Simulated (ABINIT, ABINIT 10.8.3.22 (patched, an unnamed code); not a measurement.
# Converging GW for NaCl (Fm-3m) in ABINIT

Aim: raise bands and screening cutoff together for NaCl (Fm-3m) and follow gap and time.

Method: PBE and many-body steps on it, plane waves, in ABINIT 10.8.3.22 (patched build).

Most raw output is cut from this account.

The database entry behind the starting cell differs from later determinations by our own check (an axis about 0.4 % short against later determinations), so it need not match the best structure at ambient conditions.

### Step 1. Set-up

The structure is cubic, space group Fm-3m (No. 225). The conventional cell has a = 5.620 Å, b = 5.620 Å, c = 5.620 Å, α = 90.00°, β = 90.00°, γ = 90.00°. Nearest to Na lie 6 Cl at 2.81 Å. Nearest to Cl lie 6 Na at 2.81 Å. Farther neighbours and most contacts between anions are not listed.

The cell and positions come from the Crystallography Open Database and are kept as given unless a step says otherwise.

### Step 2. Empty states on the mesh, 4×4×4 mesh, 88 bands

This step: ABINIT 10.8.3.22 (patched build); DFT, PBE, plane waves, norm-conserving pseudopotentials.

The sums over transitions need many empty states on a uniform mesh; this step solves for them.

Input file run.abi:

```
acell 3*1.0 Angstrom
rprim 
  0.000000000000 2.810000000000 2.810000000000
  2.810000000000 0.000000000000 2.810000000000
  2.810000000000 2.810000000000 0.000000000000
ntypat 2
znucl 11 17
natom 2
typat 1 2
xred 
  0.000000000000 0.000000000000 0.000000000000
  0.500000000000 0.500000000000 0.500000000000
pp_dirpath "pseudos"
pseudos "Na.upf, Cl.upf"
ecut 38
ngkpt 4 4 4
nshiftk 1
shiftk 0 0 0
kptopt 1
chksymbreak 0
iscf -2
irdden 1
istwfk *1
nband 88
nbdbuf 8
tolwfr 1e-09
nstep 60
prtvol 0
indata_prefix "in"
outdata_prefix "out"
tmpdata_prefix "tmp"
```

Command:

```sh
$ abinit run.abi > log
```

Wall time 52 s (1 MPI rank of Arm Neoverse V1, shared host); peak memory 0.1 GiB.

This step gave:

| Item | Value |
| --- | --- |
| gap | 5.150 eV |
| k of the valence top | 0, 0, 0 |
| k of the conduction bottom | 0, 0, 0 |
| least direct gap | 5.150 eV |
| k points computed | 8 |
| lowest point of the top converged band, above the valence top | 76.1511 eV |

On this mesh the gap is 5.150 eV.

The density comes from a self-consistent run that is not shown.

### Step 3. Screening, 4×4×4 mesh, 17 bands, screening to 62.6 eV

The RPA dielectric matrix is built and inverted for each q.

This step: RPA screening on PBE, plane waves, norm-conserving pseudopotentials.

Changes to run.abi since step 2:

```diff
@@ -20,10 +20,11 @@
 chksymbreak 0
-iscf -2
-irdden 1
 istwfk *1
-nband 88
-nbdbuf 8
-tolwfr 1e-09
-nstep 60
-prtvol 0
+occopt 1
+irdwfk 1
+optdriver 3
+nband 17
+ecuteps 2.3
+inclvkb 2
+awtr 1
+symchi 1
 indata_prefix "in"
```

Command:

```sh
$ abinit run.abi > log
```

Wall time 4.8 s (1 MPI rank); peak memory 0.18 GiB.

Numbers from this step:

- ε∞ with local fields, on this mesh, along the program's q direction: 2.322
- the same without local fields: 2.722
- plasma frequency: 22.30 eV
- plane waves in the screening matrix: 59

Local fields lower ε∞ by 15 %. On a Γ-centred mesh this coarse the value itself is usually too large, while a short band sum pulls it down.

### Step 4. 17 bands, 62.6 eV

The self-energy is evaluated for the states that the input lists, and the levels follow from it, in one-shot runs by the linearised quasiparticle equation.

This step: G0W0 on PBE, plane waves, norm-conserving pseudopotentials.

Changes to run.abi since step 3:

```diff
@@ -23,8 +23,15 @@
 irdwfk 1
-optdriver 3
+optdriver 4
 nband 17
+gwcalctyp 0
+ecutsigx 38
+symsigma 1
+nkptgw 1
+kptgw 
+  0.0000000000 0.0000000000 0.0000000000
+bdgw 
+  6 12
 ecuteps 2.3
-inclvkb 2
-awtr 1
-symchi 1
+irdscr 1
+ppmodel 1
 indata_prefix "in"
```

Command:

```sh
$ abinit run.abi > log
```

Run time: 3 s. Hardware: 1 MPI rank; peak memory 0.22 GiB.

Numbers from this step:

```
G0W0 gap on the points computed              : 7.933 eV
starting gap on the mesh                     : 5.150 eV
k of the valence top                         : 0, 0, 0
k of the conduction bottom                   : 0, 0, 0
Z at the valence top                         : 0.822
Z at the conduction bottom                   : 0.875
least direct G0W0 gap on the computed points : 7.933 eV
```

The gap on the mesh goes from 5.15 eV to 7.93 eV, a correction of +2.78 eV.

### Step 5. Screening, 4×4×4 mesh, 37 bands, screening to 114.3 eV

This step: RPA screening on PBE, plane waves, norm-conserving pseudopotentials.

Changes to run.abi since step 4:

```diff
@@ -23,15 +23,8 @@
 irdwfk 1
-optdriver 4
-nband 17
-gwcalctyp 0
-ecutsigx 38
-symsigma 1
-nkptgw 1
-kptgw 
-  0.0000000000 0.0000000000 0.0000000000
-bdgw 
-  6 12
-ecuteps 2.3
-irdscr 1
-ppmodel 1
+optdriver 3
+nband 37
+ecuteps 4.2
+inclvkb 2
+awtr 1
+symchi 1
 indata_prefix "in"
```

Command:

```sh
$ abinit run.abi > log
```

Elapsed: 14 s, on 1 MPI rank; peak memory 0.19 GiB.

This step gave:

* ε∞ with local fields, on this mesh, along the program's q direction: 2.360
* the same without local fields: 2.774
* plasma frequency: 22.30 eV
* plane waves in the screening matrix: 113

### Step 6. 37 bands, 114.3 eV

This step: G0W0 on PBE, plane waves, norm-conserving pseudopotentials.

Changes to run.abi since step 5:

```diff
@@ -23,8 +23,15 @@
 irdwfk 1
-optdriver 3
+optdriver 4
 nband 37
+gwcalctyp 0
+ecutsigx 38
+symsigma 1
+nkptgw 1
+kptgw 
+  0.0000000000 0.0000000000 0.0000000000
+bdgw 
+  6 12
 ecuteps 4.2
-inclvkb 2
-awtr 1
-symchi 1
+irdscr 1
+ppmodel 1
 indata_prefix "in"
```

Command:

```sh
$ abinit run.abi > log
```

Wall time 4.3 s (1 MPI rank); peak memory 0.23 GiB.

This step gave:

```yaml
g0w0_gap_on_the_points_computed: 7.917 eV
starting_gap_on_the_mesh: 5.150 eV
k_of_the_valence_top: 0, 0, 0
k_of_the_conduction_bottom: 0, 0, 0
z_at_the_valence_top: 0.816
z_at_the_conduction_bottom: 0.867
least_direct_g0w0_gap_on_the_computed_points: 7.917 eV
```

Against G0W0 in ABINIT (4×4×4 mesh, 17 bands, screening to 62.6 eV, Godby-Needs plasmon pole), the gap moves by −0.016 eV.

### Step 7. Screening, 4×4×4 mesh, 80 bands, screening to 176.9 eV

This step: RPA screening on PBE, plane waves, norm-conserving pseudopotentials.

Changes to run.abi since step 6:

```diff
@@ -23,15 +23,8 @@
 irdwfk 1
-optdriver 4
-nband 37
-gwcalctyp 0
-ecutsigx 38
-symsigma 1
-nkptgw 1
-kptgw 
-  0.0000000000 0.0000000000 0.0000000000
-bdgw 
-  6 12
-ecuteps 4.2
-irdscr 1
-ppmodel 1
+optdriver 3
+nband 80
+ecuteps 6.5
+inclvkb 2
+awtr 1
+symchi 1
 indata_prefix "in"
```

Command:

```sh
$ abinit run.abi > log
```

Elapsed: 56 s, on 1 MPI rank; peak memory 0.38 GiB.

This step gave:

- ε∞ with local fields, on this mesh, along the program's q direction: 2.373
- the same without local fields: 2.787
- plasma frequency: 22.30 eV
- plane waves in the screening matrix: 259

### Step 8. 80 bands, 176.9 eV

This step: G0W0 on PBE, plane waves, norm-conserving pseudopotentials.

Changes to run.abi since step 7:

```diff
@@ -23,8 +23,15 @@
 irdwfk 1
-optdriver 3
+optdriver 4
 nband 80
+gwcalctyp 0
+ecutsigx 38
+symsigma 1
+nkptgw 1
+kptgw 
+  0.0000000000 0.0000000000 0.0000000000
+bdgw 
+  6 12
 ecuteps 6.5
-inclvkb 2
-awtr 1
-symchi 1
+irdscr 1
+ppmodel 1
 indata_prefix "in"
```

Command:

```sh
$ abinit run.abi > log
```

Run time: 18 s. Hardware: 1 MPI rank; peak memory 0.41 GiB.

Numbers from this step:

- G0W0 gap on the points computed: 7.999 eV
- starting gap on the mesh: 5.150 eV
- k of the valence top: 0, 0, 0
- k of the conduction bottom: 0, 0, 0
- least direct G0W0 gap on the computed points: 7.999 eV

Against G0W0 in ABINIT (4×4×4 mesh, 37 bands, screening to 114.3 eV, Godby-Needs plasmon pole), the gap moves by +0.082 eV.

### Step 9. The runs together

Times are wall times on 1 MPI rank of Arm Neoverse V1, shared host, good to a factor of about two. A run's time includes the screening step that it read.

| run | mesh | bands | screening cutoff (eV) | DFT gap (eV) | gap on the mesh (eV) | direct (eV) | ε∞ used | time |
| --- | --- | --- | --- | --- | --- | --- | --- | --- |
| 17 bands, 62.6 eV | 4×4×4 | 17 | 62.6 | 5.150 | 7.933 | 7.933 | 2.32 | 7.7 s |
| 37 bands, 114.3 eV | 4×4×4 | 37 | 114.3 | 5.150 | 7.917 | 7.917 | 2.36 | 18 s |
| 80 bands, 176.9 eV | 4×4×4 | 80 | 176.9 | 5.150 | 7.999 | 7.999 | 2.37 | 74 s |

### Step 10. Summary of results

```
17 bands, 62.6 eV  : 7.933 eV
37 bands, 114.3 eV : 7.917 eV
80 bands, 176.9 eV : 7.999 eV
known limits       : not at the basis limit; coarse k mesh
```

From the first rung to the last the gap moves by +0.07 eV for 9.5 times the time. The gap turns back along the series, so no limit is drawn from it. In the G0W0 runs levels were corrected at 1 k point alone, so a gap called «on the mesh» is the least over those, and an edge elsewhere would be missed. The 4×4×4 mesh is coarse for this cell, which bears on the long-range parts of exchange and screening.

[Paths, hosts, dates, memory and timing lines, banners, echoed tables and standing remarks are left out of the program output.]

[Logs are printed without paths, hosts, clocks, repeated set-up lines and the standing remarks that a program may print on its own settings, such as how far it seeks lower states.]

[Runs of the session that timed out or met a known fault of the program may be left out.]

[Hosts, paths, dates, database ids (printed as entryN), source tags and the programs' standing remarks are cut or masked in the printed files.]

[G0W0 gaps are taken among the corrected bands and points alone; a level outside them can change the order at an edge.]

[Where the unnamed code stands beside ABINIT at settings called matched, ABINIT's density can come from a denser mesh and the files from another edition; pairs whose starting gaps differed by over 0.03 eV were left out, so agreement reads better than it is.]
